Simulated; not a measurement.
# Mg_Li in LiF (Fm-3m), charge −1, part 2 of 2

How does the lattice of LiF (Fm-3m) respond to Mg_Li at charge −1, and which states lie at the filling edge? The model is a cell of 54 host atoms with 1 Li taken out and 1 Mg put in.

Plane-wave PAW DFT, PBEsol; relaxation and single points of a defect supercell at fixed charge in a uniform background.

So far: Set-up; Geometry, PBEsol.

### Step 3. Single point on the relaxed structure

Level of this step: plane-wave PAW DFT, PBEsol; single point of a charged defect supercell on the structure relaxed with PBEsol; PAW set soft_1.

The relaxed structure is kept and the sampling changed to a 2×2×2 shifted mesh. This run also reports how far each state near the gap is spread.

The sampling is now a 2×2×2 shifted mesh.

qm1.point/input.yaml

```yaml
crystal:
  checkpoint: "../qm1.relax.run"
  host: checkpoint
total_charge: -1
basis:
  ecutwfc: 420
  xc_grid: 2
hamiltonian:
  xc: pbesol
  pseudopotentials: { kind: paw, paw: { folder: soft_1 }, xc_functional: pbe }
kpoints:
  mp_grid: { grid: [2, 2, 2], shift: [0.5, 0.5, 0.5] }
scf:
  occupations: { method: fermi_dirac, width: 0.01 }
  max_iter: 80
output:
  forces: true
  eigenvalues: true
  charged_corrections:
    epsilon: 2.09
    static_epsilon: 9.46
    defect_position: [0.666667, 0.666667, 0.333333]
  eigenstates: { localisation: true }
  populations: true
  band_densities: [{ bands: [v1, v1] }, { bands: [c1, c1] }]
  write_density: true
  write_potential: true
  volumetric_format: npy
checkpoint:
  read: "../qm1.relax.run"
  write: "../qm1.point.run"
  compress: false
  write_wavefunctions: false
  write_every: 100000
```

On the command line:

```console
> dft run input.yaml --threads 4 --pin off --max-ram 7536MiB --backend cpu --events-out ev --progress --plain --runs-dir out
```

Numbers of over 12 decimals in the logs are rounded to 6 here.

What it wrote:

```text
[...]
crystal.checkpoint: the structure is that of <dir>, a `relax` run, at its step 6: its result, under pbesol at a charge of -1 e; 54 atoms read, 0 with a starting moment; crystal.structure_sha256 for this input is
[...]
Crystal: 54 atoms, lattice volume = 434.138 Å³
Basis set: ecut = 420 eV, 8441 PW (Γ), exchange–correlation on 120×120×120 points (8 copies of the dense FFT grid, shifted against one another)
Bands: 193, of which v1, the nominal top of the filled ones, is band 139 counted from 1 (138 counted from 0)
Symmetry: 1 space group operations
[...]
k-points: 4 of 8 (time reversal used)
[...]
Stability of the state it starts from, as read at its close in the unpolarized treatment: not read negative (Ritz values of 1 − χ₀K, real part plus size of imaginary part, from 1.1 to 1.4, by its mixing steps under no symmetry)
[...]
iter 1 solved again at ethr=3.33e-6 eV; its pass at ethr=3.10e-3 eV (dr2=9.26e-3 eV) is discarded
[...]
SCF iter   7: F=-28872.576466 eV  HF=-28872.576466 eV  |F-HF|=3.75e-9  |Δ(HF+E_count)|=   7.15e-8  Δρ=1.77e-6  dr2=1.57e-8  ethr=3.60e-11  ⟨swp⟩=19.2  Hψ=5766  notcnv=0
SCF 1 converged in 7 iterations: F = -28872.576466 eV  dr2 = 1.57e-8
[...]
SCF converged after 7 iterations
Free energy (F): -28872.576466 eV
[...]
Internal energy: -28872.576466 eV  (E = F + TS)
E sigma→0 (E₀):  -28872.576466 eV
Fermi energy:    9.984815 eV
[...]
--- Forces (eV/Å), atoms counted from 1 ---
  atom   1  Li     0.00162673     0.00305730    -0.02738380
  atom   2  F      0.01122336     0.00981954     0.00693581
  [... 10 atoms left out ...]
  atom  13  Li     0.03461550     0.00026595    -0.03479859
  [... 1 atom left out ...]
  atom  15  Li     0.00018979    -0.02309654    -0.02366572
  [... 12 atoms left out ...]
  atom  28  F      0.00763195     0.00487219    -0.14137845
  [... 3 atoms left out ...]
  atom  32  F      0.00467464    -0.14019408     0.00312369
  [... 1 atom left out ...]
  atom  34  F      0.14267378    -0.00680619    -0.00519016
  [... 9 atoms left out ...]
  atom  44  F     -0.13539553     0.00855835     0.00442803
  [... 1 atom left out ...]
  atom  46  F     -0.00864397     0.13558112    -0.00682444
  [... 2 atoms left out ...]
  atom  49  Li     0.02264765     0.02628503     0.00063795
  atom  50  F     -0.00907234    -0.00947966     0.13905260
  atom  51  Mg     0.00069569     0.00685159    -0.00016042
  [... 3 atoms left out ...]
  max |Σ_I F_I| component: 6.17e-6 eV/Å
--- Charged-cell corrections in eV (Makov–Payne, q = -1.000 e, ε = 2.090 of the electrons, 9.460 with the ions) ---
[...]
E_corr1          = +1.314032  (monopole, q²α_M/2εL)
  F Makov-Payne    = n/a  (the rows are of the electrons' constant alone; dft place-levels tells what screens the charge)
[...]
--- Band table (eV) ---
[...]
[... further k-points left out ...]
--- Löwdin populations: 54 sites ---
  site symbol       q [e]
     0     Li      2.2263
     1      F      7.7257
  [... 10 atoms left out ...]
    12     Li      2.2675
  [... 1 atom left out ...]
    14     Li      2.2671
  [... 12 atoms left out ...]
    27      F      7.7436
  [... 3 atoms left out ...]
    31      F      7.7436
  [... 1 atom left out ...]
    33      F      7.7435
  [... 9 atoms left out ...]
    43      F      7.7436
  [... 1 atom left out ...]
    45      F      7.7435
  [... 2 atoms left out ...]
    48     Li      2.2670
    49      F      7.7435
    50     Mg      9.2241
  [... 3 atoms left out ...]
  spilling = 0.006124 (of n_electrons = 278.000000)
--- Band densities, each state counted as filled ---
  window                                       electrons  max residual (eV)  cut levels
  bands: [v1, v1]                               2.000000             3.2e-9           0
  bands: [c1, c1]                               2.000000             1.9e-4           0
```

It took 29 s on 4 threads of Arm Neoverse V1, shared host; peak memory 1.8 GiB; 1.8 min of CPU time.

Reading the cycles: dr2 is the Hartree energy of the density residual (eV), the measure of convergence; HF is the Harris–Foulkes estimate of the energy, which meets the free energy F at convergence.

Under PBEsol at a 2×2×2 shifted mesh the largest force component on this structure is 0.14 eV/Å, so it isn't at rest in these settings.

From eigenstates.tsv, first k-point; energies on the run's zero. The participation number counts the atoms that a state is spread over, of 54; bands count from 0.

```
spin  band  energy (eV)  occupation  participation  largest share on  share
both   133        1.221        2.00           17.4               F44   0.09
both   134        1.221        2.00           17.5               F28   0.10
both   135        1.229        2.00           16.9               F46   0.09
both   136        1.303        2.00           20.7               F46   0.08
both   137        1.303        2.00           20.7               F50   0.08
both   138        8.957        2.00            9.7              Mg51   0.28
both   139       10.862        0.00           47.2                F6   0.05
both   140       11.307        0.00           32.4              Mg51   0.11
both   141       11.429        0.00           20.3              Mg51   0.14
both   142       11.433        0.00           20.4              Mg51   0.14
both   143       11.836        0.00           49.2               F26   0.03
```

Under PBEsol at the first k-point of a 2×2×2 shifted mesh, the highest filled state is spread over 10 of 54 atoms, and the lowest empty one, 1.91 eV above it, is spread over 47 of 54 atoms.

Löwdin populations of the atoms near the centre, and their excess over far atoms of the same element, which can also hold differences between inequivalent host sites (the log counts sites from 0):

```
atom  distance from the centre (Å)  electrons  excess
Mg51                          0.00      9.224       -
 F44                          2.27      7.744   0.018
 F32                          2.27      7.744   0.018
 F50                          2.27      7.744   0.018
 F28                          2.27      7.744   0.018
 F46                          2.28      7.743   0.018
 F34                          2.28      7.743   0.018
Li49                          2.86      2.267   0.041
```

Smooth density of the highest filled band in the ac plane at fractional y = 0.667, through the centre, with atoms of Li and Mg within 0.45 Å of it.

Ten steps, logarithmic in the rise over the least value, from '0' (0.00 × 1e-2 Å⁻³) to '9' (8.20 × 1e-2 Å⁻³), each cell a mean:
```
441000001000000342233321
120000000000000021012211
000000000000000000001110
000000000000000000000000
000000000010000000000000
000000000111100100000000
000000242122221331000000
100000144234443342000001
100000113455555431010000
000001123566666654321100
000001234567777776532110
000001234678889887653210
000000134578999998765321
000000024678999899876530
200000123578998889987641
530000244468998998998753
331000033357899898898764
210000000246789988998765
420000000135678999998765
421000000123467899998765
421100000012346778888765
321100000011234567777665
211000000000112355656554
420000011000000343444433
```
Columns run along a (8.5 Å), rows up along c (8.5 Å). Atoms in or near the plane, at fractional coordinates: Li at (0.00, 0.00), Li at (0.00, 0.33), Li at (0.00, 0.67), Li at (0.33, 0.00), Li at (0.33, 0.33), Li at (0.33, 0.67), Li at (0.67, 0.00), Mg at (0.67, 0.33), Li at (0.67, 0.67).

Smooth density of the lowest empty band in the ac plane at fractional y = 0.667, through the centre, with atoms of Li and Mg within 0.45 Å of it.

Ten steps, logarithmic in the rise over the least value, from '_' (0.14 × 1e-2 Å⁻³) to '@' (1.54 × 1e-2 Å⁻³), each cell a mean:
```
%%**==********==##----******++++**++**######**++
==--++**********==::==********++----++**********
********##**************************************
******######************************************
**##**####**************************************
************====++**********++==++**********====
==++**##****--****++**####**======++******++..==
%%==********==%%%%++########**####++++****++::##
##====******++++##++##%%%%%%##****++==++++++====
..__==**************%%%%%%%%%%##++..--++++++++==
++++**********####%%@@@@@@@@@@%%##++==++++++++++
**************##%%%%@@@@@@@@@@%%%%**++++++++++++
**************####%%@@@@@@@@@@%%%%##**++++++++++
++**********++**##%%%%@@@@@@%%######****++==--==
++++********--++**##%%@@@@%%##**%%**####**++::++
%%==++******--**##==##%%%%%%##%%@@%%##%%%%##++**
##--==******++++##--++######**%%%%**##@@%%%%##**
**==++********++++::==++****########%%@@@@@@%%##
##**************++++==++++****##%%%%@@@@@@@@%%%%
####**************++++++++++**##%%@@@@@@@@@@%%%%
##****************++++++++++++##%%%%@@@@@@@@%%%%
##**********==--==++++++++==--++##%%%%@@@@@@%%##
++++********..======++++++++::--++##%%%%%%%%**++
@@++++******--##%%--++****++==####**####%%##**##
```
Columns run along a (8.5 Å), rows up along c (8.5 Å). Atoms in or near the plane, at fractional coordinates: Li at (0.00, 0.00), Li at (0.00, 0.33), Li at (0.00, 0.67), Li at (0.33, 0.00), Li at (0.33, 0.33), Li at (0.33, 0.67), Li at (0.67, 0.00), Mg at (0.67, 0.33), Li at (0.67, 0.67).

Electrostatic potential energy in the ac plane at fractional y = 0.667, through the centre, with atoms of Li and Mg within 0.45 Å of it. With pseudopotentials it is smooth inside the atoms' cores, unlike the true potential.

Ten even steps from '_' (-34 eV) to '@' (8 eV), each cell a mean:
```
..::**@@@@@@%%==..::##@@@@@@%%--..::##@@@@@@%%==
++++##@@@@@@@@%%**++##@@@@@@@@##++++##@@@@@@@@%%
%%%%%%@@@@@@@@@@@@%%@@@@@@@@@@@@%%%%%%@@@@@@@@@@
@@@@@@@@@@@@@@@@@@@@@@@@@@@@@@@@@@@@@@@@@@@@@@@@
@@@@@@@@@@@@@@@@@@@@@@@@@@@@@@@@@@@@@@@@@@@@@@@@
%%@@@@@@@@%%##**%%@@@@@@@@@@##**%%@@@@@@@@@@####
==##@@@@@@%%++::--##@@@@@@%%++::--##@@@@@@%%++::
__==%%@@@@@@++..__==%%@@@@@@**..__--%%@@@@@@++..
..--##@@@@@@%%==..--##@@@@@@%%==..--##@@@@@@%%==
++++##@@@@@@@@%%****%%@@@@@@@@%%**++##@@@@@@@@%%
@@%%@@@@@@@@@@@@@@@@@@@@@@@@@@@@@@@@@@@@@@@@@@@@
@@@@@@@@@@@@@@@@@@@@@@@@@@@@@@@@@@@@@@@@@@@@@@@@
@@@@@@@@@@@@@@@@@@@@@@@@@@%%%%%%@@@@@@@@@@@@@@@@
%%@@@@@@@@%%####%%@@@@@@@@##==--**%%@@@@@@@@####
--##@@@@@@%%++::==##@@@@@@##______==%%@@@@%%++::
__--%%@@@@%%++..__==%%@@@@##..______**@@@@@@**..
..::**@@@@@@##--..--##@@@@@@++______--%%@@@@%%==
**++##@@@@@@@@##++++%%@@@@@@%%++..__==%%@@@@@@%%
@@%%@@@@@@@@@@@@@@%%@@@@@@@@@@@@##**##%%@@@@@@@@
@@@@@@@@@@@@@@@@@@@@@@@@@@@@@@@@@@@@@@@@@@@@@@@@
@@@@@@@@@@@@@@@@@@@@@@@@@@@@@@@@@@@@@@@@@@@@@@@@
%%@@@@@@@@@@####%%@@@@@@@@@@####%%@@@@@@@@@@%%##
==##@@@@@@%%++--==##@@@@@@%%++--==##@@@@@@%%**--
__==%%@@@@@@++..__==%%@@@@@@++..__==%%@@@@@@**..
```
Columns run along a (8.5 Å; values clipped at the 3rd and 97th percentile), rows up along c (8.5 Å). Atoms in or near the plane, at fractional coordinates: Li at (0.00, 0.00), Li at (0.00, 0.33), Li at (0.00, 0.67), Li at (0.33, 0.00), Li at (0.33, 0.33), Li at (0.33, 0.67), Li at (0.67, 0.00), Mg at (0.67, 0.33), Li at (0.67, 0.67).

From the caveats of place-levels on the PBEsol run of this state at a 2×2×2 shifted mesh, each cut to its opening words:

- charge −1: its alignment with the host at atomic sites is doubtful: the cell is too small to show whether the defect's potential has decayed: take a larger one

### Step 4. Outcome

```yaml
charge: −1
total_moment: none, the run has no spin polarisation
energy_gained_in_the_first_finished_relaxation_of_this_state_as_set_up: 1.14 eV, from the randomly displaced start
largest_displacement_from_the_ideal_sites: 0.27 Å
neighbours_of_mg51: F 2.27, F 2.27, F 2.27, F 2.28, F 2.28, F 2.28 Å
correction_by_place_levels_image_charge_and_alignment_pbesol: 0.07 eV
move_of_mg51_off_its_site: 0.00 Å
highest_filled_state_at_the_first_k_point: spread over 10 of 54 atoms
lowest_empty_state_at_the_first_k_point: 1.91 eV above it, spread over 47 of 54 atoms
```

In words: At charge −1 the cell relaxes by 1.14 eV from its start (a figure that depends in part on that start) in its first finished relaxation; after the last one (PBEsol) atoms stand up to 0.27 Å from the ideal sites; at the first k-point the highest filled state is spread over 10 of 54 atoms and the lowest empty one lies 1.91 eV above it. place-levels (PBEsol) holds charge −1 at 0 μB, and puts (0/−1) at 8.54 eV (no change of the lowest state) above the valence top, with a gap of 9.06 eV. The energy fell by 1.138 eV from the randomly displaced start; against the sites as typed, F34 ends farthest off, by 0.27 Å, once the mean shift is taken out. Against a neutral run at the same places, place-levels reads the difference in charge as narrow (1.15 Å where it is widest against the cell, wide from 1.20 Å); the carrier so read can be that of either run. Limits: the images are only 8.5 Å apart; PBEsol makes the gap too small and tends to spread out bound carriers; force components of up to 0.14 eV/Å remain in a run at the final settings.

[Logs are printed without paths, hosts, clocks, repeated set-up lines and the standing remarks that a program may print on its own settings, such as how far it seeks lower states.]

[Hosts, paths, dates, database ids (printed as entryN), source tags and the programs' standing remarks are cut or masked in the printed files.]

[A defect's name tells the site on which it was built; relaxed atoms can leave that site.]

[For some hosts the program warned that the k-mesh of the response run may be too coarse for force constants and the static dielectric constant; such warnings are not shown here.]
